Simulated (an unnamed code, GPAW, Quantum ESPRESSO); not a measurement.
# Angle-resolved view of monolayer T-SnS2

Wanted: the bands by layer, the work function or ionisation potential, and valence spectra of monolayer T-SnS2. Spin–orbit coupling is left out of the bands unless a step names it.

Program: unnamed code, Quantum ESPRESSO 7.5 and GPAW 26.7.0. Level of theory: DFT, LDA, plane-wave PAW, default files, scalar-relativistic, in the first sound run; inputs show where later runs differ. Results are calculated unless marked as measured.

The database entry behind the starting cell differs from later determinations by our own check (c about 0.5 % short), so it need not match the best structure at ambient conditions.

### 1. The structure

The structure is trigonal, space group P-3m1 (No. 164). The conventional cell has a = 3.639 Å, b = 3.639 Å, c = 5.868 Å, α = 90.00°, β = 90.00°, γ = 120.00°. Nearest to Sn lie 6 S at 2.56 Å. Nearest to S lie 3 Sn at 2.56 Å. Farther neighbours and most contacts between anions are not listed.

### 2. The crystal that the slab is cut from

The crystal itself, as given and without relaxation, is the reference for what the surface changes.

File input.yaml:

```yaml
crystal:
  lattice:
    - [3.639, 0.0, 0.0]
    - [-1.8195, 3.1514664444, 0.0]
    - [0.0, 0.0, 5.868]
  atoms:
    - { symbol: Sn, position: [0.0, 0.0, 0.0] }
    - { symbol: S, position: [0.6666666667, 0.3333333333, 0.75] }
    - { symbol: S, position: [0.3333333333, 0.6666666667, 0.25] }
kpoints:
  mp_grid: { grid: [12, 12, 6] }
scf:
  occupations: { method: fermi_dirac, width: 0.02 }
  n_extra_bands: 12
hamiltonian:
  xc: lda
  pseudopotentials: { kind: paw }
output:
  forces: true
  stress: true
  efg: { contact_densities: true }
  dos:
    projected: true
    de: 0.05
    e_range: [-30, 12]
    nscf_kmesh: { grid: [12, 12, 8] }
```

The run is started by

```sh
dft run input.yaml --threads 4 --pin off --max-ram 12288MiB --backend cpu --events-out ev --progress --plain --runs-dir out
```

Numbers of over 12 decimals in the logs are rounded to 6 here.

Log:

```text
scf.n_extra_bands = 12 over 13 filled bands (N_el = 26.0): the run solves 25 bands
Sn: output.efg is read without spin–orbit coupling, which moves field gradients at and beside such atoms by some per cent and up to a factor of two; PAW files take it under magnetization.noncollinear and magnetization.spin_orbit
Engine: dft, aarch64-unknown-linux-gnu
Pseudopotentials: kind: paw
Pseudopotential: Sn, paw, valence charge 14, recommended cutoff 420 eV (normal), Sn.paw
Pseudopotential: S, paw, valence charge 6, recommended cutoff 420 eV (normal), S.paw
Functional definition: SPW92
  exchange = slater_x
  correlation = pw_c
Crystal: 3 atoms, lattice volume = 67.295 Å³
Basis set: ecut = 420 eV, 1315 PW (Γ)
Bands: 25, of which v1, the nominal top of the filled ones, is band 13 counted from 1 (12 counted from 0)
Symmetry: 12 space group operations
Space group: P-3m1 (ITA 164), of the structure as read, at distance tolerance 4.1e-5 Å
k-points: 100 of 864
Non-local potential: Sn, projectors of the file, l = 0: 2, l = 1: 2, l = 2: 2, l = 3: 2
Non-local potential: S, projectors of the file, l = 0: 2, l = 1: 2, l = 2: 2
PAW form: soft (Blöchl's): semilocal exchange-correlation on the pseudo side does not see the compensation charge
PAW frozen core: Sn, regenerated for the run's functional, and the local potential with it (the file was generated under x = pbe(κ = 0.804, μ = 0.219515), c = pbe(β = 0.066725))
PAW frozen core: S, regenerated for the run's functional, and the local potential with it (the file was generated under x = pbe(κ = 0.804, μ = 0.219515), c = pbe(β = 0.066725))
PAW one-centre angular grid: Sn, 590 points (default); XC on 64 Gauss nodes
PAW one-centre angular grid: S, 110 points (default); XC on 64 Gauss nodes
Initial density: superposition of atomic densities (neutral atoms: chi_scale 0, normalization atom), corrected by the library's trained network
Initial wavefunctions: pseudopotential atomic-orbital guess
Functional: x = slater, c = lda
SCF iter   1: F=—  HF=-7619.809519 eV  |F-HF|=—  |Δ(HF+E_count)|=         —  Δρ=7.41e-3  dr2=3.94e-2  ethr=1.77e-3  ⟨swp⟩=6.3  Hψ=14003  notcnv=0  defer=39
preconditioner: auto → Resta (q_TF=auto, 2.328 Å⁻¹)  ε∞=2.3  [insulator: Δε(μ)=1.178 eV  Ē_g=20.164 eV  σ=0.020 eV  W_gap=1.00  n_scr=22 (ndim 8)  ℏωp=23.1 eV  f_vac=0.022  D(μ)=0.00/eV (n_scr^D=0)  ε∞_Penn≈2.3]
SCF iter   2: F=—  HF=-7619.797071 eV  |F-HF|=—  |Δ(HF+E_count)|=   1.24e-2  Δρ=3.36e-3  dr2=4.33e-3  ethr=1.52e-4  ⟨swp⟩=2.0  Hψ=3855  notcnv=0  defer=643
SCF iter   3: F=—  HF=-7619.795641 eV  |F-HF|=—  |Δ(HF+E_count)|=   1.43e-3  Δρ=8.54e-4  dr2=4.31e-4  ethr=1.67e-5  ⟨swp⟩=2.0  Hψ=3702  notcnv=0  defer=644
SCF iter   4: F=—  HF=-7619.795538 eV  |F-HF|=—  |Δ(HF+E_count)|=   1.03e-4  Δρ=2.64e-4  dr2=3.64e-5  ethr=1.66e-6  ⟨swp⟩=2.0  Hψ=2972  notcnv=0  defer=644
SCF iter   5: F=—  HF=-7619.795538 eV  |F-HF|=—  |Δ(HF+E_count)|=   3.46e-7  Δρ=3.30e-5  dr2=8.64e-7  ethr=1.40e-7  ⟨swp⟩=2.1  Hψ=3128  notcnv=0  defer=644
SCF iter   6: F=—  HF=-7619.795538 eV  |F-HF|=—  |Δ(HF+E_count)|=   1.35e-7  Δρ=1.23e-5  dr2=1.02e-7  ethr=3.85e-10  ⟨swp⟩=10.3  Hψ=14805  notcnv=0
SCF iter   7: F=-7619.795538 eV  HF=-7619.795538 eV  |F-HF|=2.88e-9  |Δ(HF+E_count)|=   2.40e-8  Δρ=2.41e-6  dr2=5.65e-9  ethr=3.85e-10  ⟨swp⟩=4.2  Hψ=6589  notcnv=0
SCF 1 converged in 7 iterations: F = -7619.795538 eV  dr2 = 5.65e-9
  greatest PAW one-centre occupation: 0.994 electrons in one spin orbital (limit 2), on the Sn atom at site 0 (counted from 0), in its partial waves of l = 2
NSCF: frozen V_eff on 131 k-points
SCF converged after 7 iterations
Free energy (F): -7619.795538 eV
Harris-Foulkes:  -7619.795538 eV  (|F-HF|=2.88e-9)
Internal energy: -7619.795538 eV  (E = F + TS)
E sigma→0 (E₀):  -7619.795538 eV
Fermi energy:    7.057994 eV
--- Per-component energies (eV) ---
  E_band       = -121.869273
  E_kinetic    = 402.842348
  E_local      = -1587.378898  (includes V_loc(G=0)·N_el)
  E_nonlocal   = 33.323792
  E_hartree    = 838.505514
  E_xc         = -569.776523
  E_vxc        = -272.347230  (∫ρ·V_xc dr)
  E_paw        = -5138.385163  (= ΣΔE_a)
  E_vpaw       = -375.320190  (= ΣTr[D̂ρ^β])
  E_aug_tail   = 0.000002  (compensation charges beyond the density's cutoff)
  E_ewald      = -1599.657904
  E_core_change = 0.731293  (= ΣΔE_core)
  E_smearing   = -0.000000  (= −TS)
  E_closure    = 0.000000  (closes the sum)
  Σ components = -7619.795538   (vs F -7619.795538, Δ=0.00e0)
--- Forces (eV/Å), atoms counted from 1 ---
  atom   1  Sn     0.00000000    -0.00000000     0.00000000
  atom   2  S      0.00000000    -0.00000000    -0.00357236
  atom   3  S      0.00000000     0.00000000     0.00357236
  max |Σ_I F_I| component: 1.85e-17 eV/Å
--- Stress (GPa, compression-positive) ---
       -0.676184       0.000000       0.000000
        0.000000      -0.676184       0.000000
        0.000000       0.000000      -0.701355
  P = ⅓ Tr σ = -0.6846 GPa (-6.846 kbar)
--- PAW observables at the nuclei: V_zz in 10²¹ V/m², potentials from the cell's mean, atoms counted from 1 ---
  atom   1  Sn V_zz =    +0.862975   η = 0.0000   by run symmetry: allowed
            electrostatic potential = -8169.510814 V   contact ρ = 1231388.576444 e/Å³
  atom   2  S  V_zz =    -4.600577   η = 0.0000   by run symmetry: allowed
            electrostatic potential = -1634.431964 V   contact ρ = 19608.729754 e/Å³
  atom   3  S  V_zz =    -4.600577   η = 0.0000   by run symmetry: allowed
            electrostatic potential = -1634.431964 V   contact ρ = 19608.729754 e/Å³
--- Band table (eV; the first three rows and the last of 100) ---
  k-point 0: bands = [... 9 lower, 5.7539, 6.0557, 6.0557, 6.4331, 8.1550, 9.8688, 11.6993, 11.6993, ... 8 higher]
  k-point 1: bands = [... 9 lower, 5.7258, 5.8474, 6.0976, 6.0976, 8.5913, 9.8918, 11.6291, 11.6291, ... 8 higher]
  k-point 2: bands = [... 9 lower, 5.6831, 5.6831, 6.1680, 6.1680, 9.1591, 9.9331, 11.4953, 11.4953, ... 8 higher]
  k-point 99: bands = [... 9 lower, 2.2494, 2.7300, 6.0714, 6.0714, 9.3821, 11.5982, 11.5982, 13.3309, ... 8 higher]
```

Wall time 4.2 s (4 threads of Arm Neoverse V2, shared host); peak memory 0.48 GiB.

Reading the cycles: dr2 is the Hartree energy of the density residual (eV), the measure of convergence; HF is the Harris–Foulkes estimate of the energy, which meets the free energy F at convergence.

Numbers from this step:

```yaml
free_energy: -7619.7955 eV
fermi_energy: 7.058 eV
symmetry_operations: 12
pressure: -0.6846 GPa
gap_on_the_k_mesh: 1.230 eV
zero_of_energy: valence-band maximum
share_of_occupied_states_in_no_projected_shell: 0.0055 of the occupied states in the window
```

The DOS has structure finer than the step of the table below, so its rows give means over 1 eV, whole bins alone (the curve runs from -22.5 to 11.4 eV). Peaks (eV: height): total -20.9: 64.0; S 3p -2.6: 2.02, -0.5: 5.23, 2.5: 1.13, 5.8: 0.891; S 3s -11.3: 5.87; Sn 5p -4.4: 0.594, -2.6: 0.570, 5.1: 1.39, 5.8: 1.80; Sn 5s -13.7: 0.204, -11.3: 0.235, -7.1: 1.10, 2.5: 0.696.

Table of DOS by E, zero at the valence-band maximum; means over each step; values in states/eV/cell:

| E (eV) | total | S 3p | S 3s | Sn 5p | Sn 5s | Sn 4d |
| --- | --- | --- | --- | --- | --- | --- |
| -21 | 10.0 | 0.0307 | 0.0231 | 0.00387 | 5.6e-4 | 9.94 |
| -20 | 0 | 0 | 0 | 0 | 0 | 0 |
| -19 | 0 | 0 | 0 | 0 | 0 | 0 |
| -18 | 0 | 0 | 0 | 0 | 0 | 0 |
| -17 | 0 | 0 | 0 | 0 | 0 | 0 |
| -16 | 0 | 0 | 0 | 0 | 0 | 0 |
| -15 | 0 | 0 | 0 | 0 | 0 | 0 |
| -14 | 0.204 | 0.00999 | 0.116 | 0.0137 | 0.0637 | 1.6e-4 |
| -13 | 0.719 | 0.0363 | 0.414 | 0.124 | 0.142 | 8.8e-4 |
| -12 | 1.50 | 0.0311 | 1.06 | 0.337 | 0.0614 | 0.00543 |
| -11 | 1.58 | 0.0160 | 1.34 | 0.157 | 0.0374 | 0.0192 |
| -10 | 0 | 0 | 0 | 0 | 0 | 0 |
| -9 | 0 | 0 | 0 | 0 | 0 | 0 |
| -8 | 0 | 0 | 0 | 0 | 0 | 0 |
| -7 | 1.04 | 0.385 | 0.107 | 0.00433 | 0.538 | 0.00151 |
| -6 | 0.732 | 0.276 | 0.169 | 0.00389 | 0.277 | 6.7e-4 |
| -5 | 0.535 | 0.276 | 0.0878 | 0.101 | 0.0645 | 4.7e-4 |
| -4 | 1.44 | 0.929 | 0.0716 | 0.410 | 0.00517 | 0.00277 |
| -3 | 2.02 | 1.46 | 0.0749 | 0.442 | 0.0214 | 0.00310 |
| -2 | 1.83 | 1.44 | 0.0569 | 0.289 | 0.0139 | 0.00343 |
| -1 | 2.88 | 2.65 | 0.0350 | 0.130 | 0.0146 | 0.0123 |
| 0 | 1.52 | 1.48 | 0.00774 | 0.00999 | 0.00176 | 0.00724 |
| 1 | 0.0815 | 0.0442 | 0.00153 | 0.00133 | 0.0283 | 7.4e-5 |
| 2 | 1.31 | 0.739 | 0.0150 | 0.0402 | 0.444 | 7.7e-4 |
| 3 | 0.607 | 0.334 | 0.0119 | 0.0232 | 0.214 | 2.4e-4 |
| 4 | 0.302 | 0.0387 | 0.0497 | 0.174 | 0.00125 | 0 |
| 5 | 1.85 | 0.389 | 0.168 | 1.03 | 0.00823 | 1.9e-4 |
| 6 | 3.11 | 0.707 | 0.0866 | 1.40 | 0.00603 | 2.4e-4 |
| 7 | 2.42 | 0.422 | 0.0341 | 0.599 | 0.0103 | 1.2e-4 |
| 8 | 0.782 | 0.0168 | 0.00250 | 0.0275 | 0.00248 | 0 |
| 9 | 1.62 | 0.0333 | 0.00605 | 0.0613 | 0.00619 | 1.1e-4 |
| 10 | 2.43 | 0.0427 | 0.00915 | 0.105 | 0.00716 | 1.8e-4 |

The spectra weight each projected shell by its atomic cross section (Dirac–Hartree–Slater) and angular factor, for linear light with the analyser at 0° from the polarisation. Broadening, on top of any smearing of the DOS itself: a Gaussian of 0.2 eV and a Lorentzian of 0.1 eV plus 0.03 times the binding energy (full widths), Fermi edge at 300 K. Curves are cut 10 eV under the photon energy, above any shell that the free atom's threshold puts out of reach, or at the lower edge of the window: 10.2 eV at 21.2 eV, 22.5 eV at 100 eV, 22.5 eV at 1486.7 eV, 22.5 eV at 5950 eV and 22.5 eV at 8047.8 eV. Dipole terms alone, which is rough above 3 keV; no background, satellites or final-state effects.

How the area divides among the shells (%):

| shell | 21.2 eV | 100 eV | 1486.7 eV | 5950 eV | 8047.8 eV |
| --- | --- | --- | --- | --- | --- |
| Sn 5s | 0.0 | 1.2 | 2.2 | 10.4 | 14.8 |
| Sn 5p | 8.6 | 0.2 | 2.0 | 5.5 | 6.4 |
| Sn 4d | 0.0 | 57.2 | 81.0 | 59.2 | 50.1 |
| S 3s | 0.0 | 12.6 | 10.2 | 22.8 | 26.9 |
| S 3p | 91.4 | 28.8 | 4.7 | 2.2 | 1.8 |

### 3. Relaxation

System of this step: SnS2. The cell holds 3 atoms: 2 S and 1 Sn. Cell: a = 3.639 Å, b = 3.639 Å, c = 17.934 Å, α = 90.0°, β = 90.0°, γ = 120.0°. It derives from SnS2. How the cell was made: sheets cut from a layered crystal; 1 sheet. Regions: L1, 1 atom (1 S); L2, 1 atom (1 Sn); L3, 1 atom (1 S). Vacuum lies along c.

Levels and vacuum steps follow bond lengths, so the atoms are relaxed first. A dispersion term is on. Its parameters are those fitted for PBE, a rough choice beside LDA, which binds strongly by itself.

File input.yaml:

```yaml
crystal:
  lattice:
    - [3.639, 0.0, 0.0]
    - [-1.8195, 3.151466444, 0.0]
    - [0.0, 0.0, 17.934]
  atoms:
    - { symbol: S, position: [0.333333333, 0.666666667, 0.581799933] }
    - { symbol: Sn, position: [0.0, 0.0, 0.5] }
    - { symbol: S, position: [0.666666667, 0.333333333, 0.418200067] }
kpoints:
  mp_grid: { grid: [6, 6, 1] }
scf:
  occupations: { method: fermi_dirac, width: 0.02 }
  n_extra_bands: 8
hamiltonian:
  xc: lda
  pseudopotentials: { kind: paw }
  dispersion: d3bj
output:
  forces: true
  write_potential: true
  volumetric_format: []
relax:
  f_tol: 0.03
  max_steps: 45
  cell: { fix: [c, alpha, beta] }
```

Log:

```text
Warning: the engine holds no damping parameters fitted to this dispersion correction and functional, so the run takes those fitted to pbe (hamiltonian.dispersion, under Limitations)
[...]
Crystal: 3 atoms, lattice volume = 205.670 Å³
Basis set: ecut = 420 eV, 3923 PW (Γ)
Bands: 21, of which v1, the nominal top of the filled ones, is band 13 counted from 1 (12 counted from 0)
Symmetry: 12 space group operations
[...]
k-points: 7 of 36
[...]
SCF iter   1: F=—  HF=-7620.388104 eV  |F-HF|=—  |Δ(HF+E_count)|=         —  Δρ=4.45e-3  dr2=3.92e-2  ethr=1.77e-3  ⟨swp⟩=8.9  Hψ=990  notcnv=0  defer=1
[...]
SCF iter   7: F=-7620.376673 eV  HF=-7620.376673 eV  |F-HF|=3.84e-8  |Δ(HF+E_count)|=   5.94e-7  Δρ=4.73e-6  dr2=4.34e-8  ethr=3.85e-10  ⟨swp⟩=10.9  Hψ=949  notcnv=0
SCF 1 converged in 7 iterations: F = -7620.376673 eV  dr2 = 4.34e-8
[...]
relax step   1: F+E_penalty+E_count = -7620.37667295 eV  Δ(F+E_penalty+E_count) = +0.000e0 eV  max|allowed force component| = 1.593e-1 eV/Å  Δτ_max = 0.0000 Å  P = -0.766 GPa  Ω = 205.670 Å³  fix = [c, alpha, beta]  reactions: c -0.369 GPa  (7 SCF iters, dr2 threshold 1.00e-7 eV, accepted)
Crystal: 3 atoms, lattice volume = 198.427 Å³
Basis set: ecut = 420 eV, 3821 PW (Γ)
[...]
iter 1 solved again at ethr=1.65e-5 eV; its pass at ethr=3.10e-3 eV (dr2=4.29e-3 eV) is discarded
[...]
SCF iter   6: F=-7620.394943 eV  HF=-7620.394943 eV  |F-HF|=1.16e-8  |Δ(HF+E_count)|=   5.56e-8  Δρ=6.42e-6  dr2=6.13e-8  ethr=1.15e-9  ⟨swp⟩=10.9  Hψ=928  notcnv=0
SCF 2 converged in 6 iterations: F = -7620.394943 eV  dr2 = 6.13e-8
[...]
relax step   2: F+E_penalty+E_count = -7620.39494250 eV  Δ(F+E_penalty+E_count) = -1.827e-2 eV  max|allowed force component| = 8.342e-4 eV/Å  Δτ_max = 0.0094 Å  P = +0.102 GPa  Ω = 198.427 Å³  energy of the carried Pulay correction = +7.237e-4 eV  fix = [c, alpha, beta]  reactions: c -0.007 GPa  (6 SCF iters, dr2 threshold 3.00e-7 eV, accepted)
Crystal: 3 atoms, lattice volume = 199.700 Å³
Basis set: ecut = 420 eV, 3857 PW (Γ)
[...]
SCF iter   5: F=-7620.395283 eV  HF=-7620.395283 eV  |F-HF|=3.96e-9  |Δ(HF+E_count)|=   1.30e-7  Δρ=5.52e-6  dr2=2.69e-8  ethr=2.36e-10  ⟨swp⟩=9.0  Hψ=951  notcnv=0
SCF 3 converged in 5 iterations: F = -7620.395283 eV  dr2 = 2.69e-8
relax step   3: F+E_penalty+E_count = -7620.39528336 eV  Δ(F+E_penalty+E_count) = -3.409e-4 eV  max|allowed force component| = 2.502e-2 eV/Å  Δτ_max = 0.0063 Å  P = +0.019 GPa  Ω = 199.700 Å³  energy of the carried Pulay correction = +5.946e-4 eV  fix = [c, alpha, beta]  reactions: c +0.054 GPa  (5 SCF iters, dr2 threshold 6.13e-8 eV, accepted)
[...]
SCF iter   1: F=—  HF=-7620.394694 eV  |F-HF|=—  |Δ(HF+E_count)|=         —  Δρ=1.98e-5  dr2=1.13e-7  ethr=1.50e-6  ⟨swp⟩=3.7  Hψ=1456  notcnv=0
eigensolver tolerance schedule: the retry pair's looser diagonalisation over-reported the residual by 3466.85 of it (diagonalisation noise at an unbounded share of the residual, at the tolerance the schedule requests for it); recorded, not acted on — ethr = c·dr2/N_el stays at c = 1.0e-1
[...]
SCF iter   2: F=—  HF=-7620.394710 eV  |F-HF|=—  |Δ(HF+E_count)|=   1.58e-5  Δρ=9.80e-6  dr2=3.06e-8  ethr=4.33e-10  ⟨swp⟩=3.4  Hψ=316  notcnv=0
[...]
SCF iter   6: F=-7620.394710 eV  HF=-7620.394710 eV  |F-HF|=0.00e0  |Δ(HF+E_count)|=  5.46e-12  Δρ=8.01e-8  dr2=3.40e-12  ethr=1.00e-12  ⟨swp⟩=8.1  Hψ=734  notcnv=0
SCF 4 converged in 6 iterations: F = -7620.394710 eV  dr2 = 3.40e-12
relax step   4: F+E_penalty+E_count = -7620.39470998 eV  Δ(F+E_penalty+E_count) = +5.734e-4 eV  max|allowed force component| = 2.552e-2 eV/Å  Δτ_max = 0.0000 Å  P = +0.019 GPa  Ω = 199.700 Å³  fix = [c, alpha, beta]  reactions: c +0.056 GPa  stress off target by 6.13e-4 GPa on what of the cell is left free  SCF on the basis re-selected at this cell (its energy is not comparable with the rows above)  (6 SCF iters)
basis re-selected at this cell: Δ(F+E_penalty+E_count) = +5.734e-4 eV, ΔP = +0.000 GPa vs the last step (what re-selecting the basis moved, of the pressure what is left beyond the Pulay correction that the steps carried, after the strain that the cell walked since its last selection, with what the two solves' SCF thresholds leave and, on support functions, any second-order correction that the steps lacked; it is no measure of the basis error at this ecutwfc). The dense FFT grid was sized anew with the basis: this SCF ran on 24×24×120 points, the steps before it on 25×25×120, so part of this shift can come from that change (see relax.cell in the input reference). [rest of the remark cut]
WARN: The output density's exchange-correlation potential varies sharply where the density is thin. Do not read a vacuum level from v_tot or v_xc, or from such a field of the output density. On a cell that repeats whose density bears no net charge and no dipole along the vacuum's axis use v_es (v_loc + v_h of the components); under efield.dipole_correction with no amplitude use v_es + v_field, which holds any externa [...]
SCF converged after 6 iterations
Free energy (F): -7620.394710 eV
[...]
Internal energy: -7620.394710 eV  (E = F + TS)
E sigma→0 (E₀):  -7620.394710 eV
Fermi energy:    -1.664805 eV
[...]
--- Forces (eV/Å), atoms counted from 1 ---
  atom   1  S      0.00000000     0.00000000     0.02551637
  atom   2  Sn     0.00000000    -0.00000000     0.00000000
  atom   3  S     -0.00000000    -0.00000000    -0.02551637
  max |Σ_I F_I| component: 1.85e-17 eV/Å
--- Stress (GPa, compression-positive) ---
        0.000613       0.000000      -0.000000
        0.000000       0.000613      -0.000000
        0.000000      -0.000000       0.055623
  P = ⅓ Tr σ = 0.0189 GPa (0.189 kbar)
--- Band table (eV; the first three rows and the last of 7) ---
  k-point 0: bands = [... 9 lower, -2.9126, -2.9126, -2.4737, -2.4737, 0.1589, 1.3707, 3.0298, 3.0298, ... 4 higher]
  k-point 1: bands = [... 9 lower, -3.6115, -3.5998, -3.3280, -2.4052, 0.6821, 2.2445, 3.2525, 3.6667, ... 4 higher]
  k-point 2: bands = [... 9 lower, -4.6837, -4.4683, -3.0668, -2.5925, -0.3740, 2.4400, 3.5914, 4.2458, ... 4 higher]
  k-point 6: bands = [... 9 lower, -6.2664, -5.8810, -3.2023, -3.2023, 0.2518, 3.6034, 3.6034, 5.2470, ... 4 higher]
--- Relaxed structure (3 steps of the walk, 3 accepted, 1 SCFs on fresh bases) ---
  F+E_penalty+E_count = -7620.39470998 eV   max|allowed force component| = 2.552e-2 eV/Å   (the final SCF, on the basis selected at the relaxed cell)
  cell:  # Å, volume = 199.6999 Å³
    - [3.585792, 0, 0]
    - [-1.792896, 3.105387, 0]
    - [0, 0, 17.934]
  atoms:
    - { symbol: S, position: [0.333333, 0.666667, 0.581970] }
    - { symbol: Sn, position: [0, 0, 0.5] }
    - { symbol: S, position: [0.666667, 0.333333, 0.418030] }
```

Elapsed: 1.7 s, on 4 threads; peak memory 0.44 GiB; 5.7 s of CPU time.

Step by step:

| step | energy less that of the first step (eV) | largest force component (eV/Å) | pressure (GPa) | volume (Å³) |
| --- | --- | --- | --- | --- |
| 1 | 0.0000 | 0.1593 | -0.77 | 205.67 |
| 2 | -0.0183 | 0.0008 | 0.10 | 198.43 |
| 3 | -0.0186 | 0.0250 | 0.02 | 199.70 |
| 4* | -0.0180 | 0.0255 | 0.02 | 199.70 |

Relaxation steps marked * repeat the geometry before them on a plane-wave basis chosen anew for their cell, so energy and pressure can jump there.

The run keeps the 12 symmetry operations that it works with, so distortions that break them were not tested.

| cell as run | before | after | change |
| --- | --- | --- | --- |
| a (Å) | 3.639 | 3.586 | -1.5 % |
| b (Å) | 3.639 | 3.586 | -1.5 % |

The relaxed structure:

```xyz
3
Lattice="3.5858 0.0000 0.0000 -1.7929 3.1054 0.0000 0.0000 0.0000 17.9340" Properties=species:S:1:pos:R:3
S     0.0000    2.0703   10.4370
Sn    0.0000    0.0000    8.9670
S     1.7929    1.0351    7.4970
```

A gap read on the k-mesh alone can miss the band edges.

Numbers from this step:

```yaml
free_energy: -7620.3947 eV
fermi_energy: -1.665 eV
pressure: 0.01895 GPa
gap_on_the_k_mesh: 1.467 eV
ionisation_potential_upper_face: 6.831 eV
upper_vacuum_level_less_the_lowest_empty_level_kohn_sham_affinity: 5.364 eV
ionisation_potential_lower_face: 6.831 eV
```

The relaxation ends with a largest force component of 0.026 eV/Å.

(Continued in part 2 of 6.)

[Logs are printed without paths, hosts, clocks, repeated set-up lines and the standing remarks that a program may print on its own settings, such as how far it seeks lower states.]

[Hosts, paths, dates, database ids (printed as entryN), source tags and the programs' standing remarks are cut or masked in the printed files.]

[Maps of the electrostatic potential energy from the unnamed code leave out the sawtooth potential of an applied field or a dipole correction, so their vacuum need not be flat; work functions include it.]
